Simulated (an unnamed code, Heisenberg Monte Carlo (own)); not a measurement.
## From J_ij to an ordering temperature, by hand: Cr2CdS4

The couplings of Cr2CdS4 come from one DFT run. What ordering temperature do they give in mean field, and can the program's values be reproduced by hand?

Main program and level: unnamed code; PBEsol with U = 3.5 eV on Cr d; plane-wave spin-polarised DFT, collinear, default PAW files, exchange couplings from one run's states.

Experimental background.

For CdCr2S4, spinel (bulk crystal), “Experimental band structure of the nearly half-metallic CuCr2Se4: An optical and magneto-optical study” (2009, arxiv:0907.5087) quotes earlier work: ordering temperature (ferromagnetic Curie temperature) 85 K [Literature value quoted in the introduction].

In doubt: couplings from runs with rigid moments are approximate, which bears on exchange couplings and what follows from them.

## 1. Starting point

Symmetry: Fd-3m, No. 227, cubic system. Conventional cell: a = 10.217 Å, b = 10.217 Å, c = 10.217 Å, α = 90.00°, β = 90.00°, γ = 90.00°. Nearest to Cr lie 6 S at 2.42 Å. Cd has 4 S at 2.47 Å nearest. S has 3 Cr at 2.42 Å and 1 Cd at 2.47 Å nearest. Farther neighbours and most contacts between anions are not listed.

## 2. Given

Input file input.yaml:

```yaml
crystal:
  lattice:
    - [0.0, 5.1087, 5.1087]
    - [5.1087, 0.0, 5.1087]
    - [5.1087, 5.1087, 0.0]
  atoms:
    - { symbol: Cr, position: [0.625, 0.625, 0.625], spin: 2.9 }
    - { symbol: Cr, position: [0.125, 0.625, 0.625], spin: 2.9 }
    - { symbol: Cr, position: [0.625, 0.625, 0.125], spin: 2.9 }
    - { symbol: Cr, position: [0.625, 0.125, 0.625], spin: 2.9 }
    - { symbol: Cd, position: [0.0, 0.0, 0.0] }
    - { symbol: Cd, position: [0.25, 0.25, 0.25] }
    - { symbol: S, position: [0.3893, 0.3893, 0.3893] }
    - { symbol: S, position: [0.4179, 0.8607, 0.8607] }
    - { symbol: S, position: [0.3893, 0.3893, 0.8321] }
    - { symbol: S, position: [0.8607, 0.4179, 0.8607] }
    - { symbol: S, position: [0.8321, 0.3893, 0.3893] }
    - { symbol: S, position: [0.8607, 0.8607, 0.8607] }
    - { symbol: S, position: [0.3893, 0.8321, 0.3893] }
    - { symbol: S, position: [0.8607, 0.8607, 0.4179] }
magnetization:
  spin_polarized: true
kpoints:
  mp_grid: { grid: [6, 6, 6] }
  band_path:
    path:
      - [0.0, 0.0, 0.0]
      - [0.5, 0.0, 0.5]
      - [0.625, 0.25, 0.625]
      - [0.375, 0.375, 0.75]
      - [0.0, 0.0, 0.0]
      - [0.5, 0.5, 0.5]
      - [0.5, 0.25, 0.75]
    npoints: 11
hamiltonian:
  xc: pbesol
  hubbard:
    sites: [{ species: Cr, l: d, u_eff: 3.5, starting_ns: occupation_matrices }]
    projectors: ortho-atomic
scf:
  occupations: { method: fermi_dirac, width: 0.1 }
  lower_state_search: "off"
output:
  write_bands: true
  eigenstates:
    nscf_kmesh: { grid: [6, 6, 6] }
    top_band: c144
    exchange_couplings: { magnetic: [{ species: Cr }] }
checkpoint:
  read: ground.run
```

Command:

```
dft run input.yaml --threads 4 --pin off --max-ram 15360MiB --backend cpu --events-out ev --progress --plain --runs-dir out
```

Numbers of over 12 decimals in the logs are rounded to 6 here.

The program printed:

```text
[...]
k-point 0 ↑: bands = [... 68 lower, 6.4202, 6.7187, 6.7187, 6.7187, 6.8990, 6.8990, 6.8990, 8.4508, ... 18 higher]
  k-point 1 ↑: bands = [... 68 lower, 6.5958, 6.6576, 6.6576, 6.6967, 6.9627, 6.9627, 6.9699, 8.0577, ... 18 higher]
  k-point 2 ↑: bands = [... 68 lower, 6.4824, 6.7802, 6.7802, 6.9212, 7.1123, 7.3206, 7.3206, 7.4292, ... 18 higher]
  k-point 15 ↓: bands = [... 68 lower, 11.5659, 11.5659, 11.7387, 11.7387, 11.9453, 11.9453, 12.0628, 12.0628, ... 18 higher]
Occupation matrices written to <dir>
[key lines of the parts left out:]
SCF converged after 12 iterations
Magnetization: 12.0003 μB (78.0002 up, 65.9998 down)
Free energy (F): -36845.685930 eV
Fermi energy:    8.963487 eV
```

Wall time 18 min (4 threads of Arm Neoverse V2, shared host); peak memory 4.4 GiB.

This run about the ferromagnetic state, at constrained moments, gave the couplings below. The convention is E = −Σ J_ij e_i·e_j over ordered pairs of unit vectors, so every pair counts twice and J > 0 favours parallel moments. The Cr atoms that carry the moments see the same couplings, so one of them stands for all; s is +1 for neighbours whose moment is parallel in this state and −1 for opposed ones.

| distance (Å) | neighbours z | s | J (meV) |
| --- | --- | --- | --- |
| 3.61 | 6 | +1 | 8.07 |
| 6.26 | 12 | +1 | 0.0156 |
| 7.22 | 6 | +1 | -0.588 |
| 7.22 | 6 | +1 | -0.393 |

Shells beyond 7.22 Å are left out: from this cut on the running sum stays, over the next shells, within 2.5 % of the sum out to 10.8 Å, so closeness to the program's value is partly built in; the exercise shows the formula.

## 3. The molecular field

In mean field each spin sees h = 2 J₀ m along its own direction, with J₀ = Σ z s J (the 2 comes from counting each pair twice). For classical unit spins m = coth x − 1/x with x = h/k_BT, which is x/3 for small x, so order sets in at k_BT = 2 J₀/3.

| distance (Å) | z × s × J | term (meV) | running J₀ (meV) | 2 J₀/3k_B (K) |
| --- | --- | --- | --- | --- |
| 3.61 | 6 × (+1) × (8.07) | 48.4 | 48.4 | 375 |
| 6.26 | 12 × (+1) × (0.0156) | 0.187 | 48.6 | 376 |
| 7.22 | 6 × (+1) × (-0.588) | -3.53 | 45.1 | 349 |
| 7.22 | 6 × (+1) × (-0.393) | -2.36 | 42.7 | 331 |

With k_B = 0.08617 meV/K: T = 2 × 42.72 / (3 × 0.08617) = 331 K. The program, summing all shells, gives 338 K.

## 4. Energies of other orders

The energy of a collinear order is −Σ z s J a spin, with the signs s of that order. Summed by program over every pair out to 10.8 Å, against the free energies of self-consistent runs at a smearing of 0.1 eV (meV a magnetic atom, above «ferro ++++»; q in fractions of the reciprocal vectors of the smallest cell):

| typed order | from the couplings | self-consistent | largest moment (μB) |
| --- | --- | --- | --- |
| ferri +++− | 49.5 | 47.8 | 2.92 |
| antiferro ++−− | 65.9 | 63.6 | 2.89 |

## 5. Summary of results

```
J₀ from the table                     : 42.7 meV
mean-field temperature by hand        : 331 K
mean-field temperature of the program : 338 K
```

The table gives J₀ = 42.7 meV and a mean-field temperature of 331 K, 2.1 % from the program's value. Summed by distance, the neighbours at 3.61 Å support the order most, with 48.4 meV. The negative terms, 2 of 4, work against the order and lower J₀ by 5.89 meV together. The couplings miss the energies of the other orders by up to 4 %; leaving out the last 1 Å of pairs moves the sums by up to 0.0414 meV. Fluctuations lower the estimate: 164 K by Tyablikov, 178 K by Monte Carlo (own code), smoothed heat-capacity peak and 194 K by its susceptibility peak, against 338 K in mean field. Possible causes of the miss against experiment: the U used is a customary value (see the range over U).

**Limits.** The temperatures are classical; the common factor (S+1)/S = 1.7 would raise each of them and widen every miss. On simple test lattices, Monte Carlo cells of this size put the heat-capacity peak about 5 % under the transition. In sibling runs with other settings (the kind of rotation, the Hubbard U, the functional and Hund's J; 7 of 7 at rigid moments) the mean-field temperature, where this order stays the lowest by its couplings, runs from 206 to 275 K; it is not, or not firmly, in 1 (U = 0). This exercise is set only for crystals whose listed pairs give the program's mean-field value within 4 %, so that agreement is no test of the method. Temperatures are for classical spins of fixed length. The cell is a database entry; whether it is the phase that this substance takes at low temperature was not checked, so the results belong to this structure alone. The program's own search for lower states was off in the run that this rests on.

Computed beside measured:

| quantity | measured | mean field, by hand | Tyablikov | Monte Carlo (own code), smoothed heat-capacity peak | its susceptibility peak |
| --- | --- | --- | --- | --- | --- |
| ordering temperature (K) | 85 | 331 (+288.8 %) | 164 (+93.4 %) | 178 (+109.5 %) | 194 (+128.0 %) |

Measured values from arxiv:0907.5087 (2009).

**Verdict.** For the ordering temperature, of the levels listed nearest comes Tyablikov (+93.4 %) and farthest mean field, by hand (+288.8 %). No cell relaxation is part of this session.

[Logs and program files are shortened in this print: banners, set-up blocks, solver, clock and traceback lines can be left out without a mark of their own.]

[Logs are printed without paths, hosts, clocks, repeated set-up lines and the standing remarks that a program may print on its own settings, such as how far it seeks lower states.]

[Hosts, paths, dates, database ids (printed as entryN), source tags and the programs' standing remarks are cut or masked in the printed files.]

[Where a cell is said to come from a database of computed structures, the database is the Materials Project.]
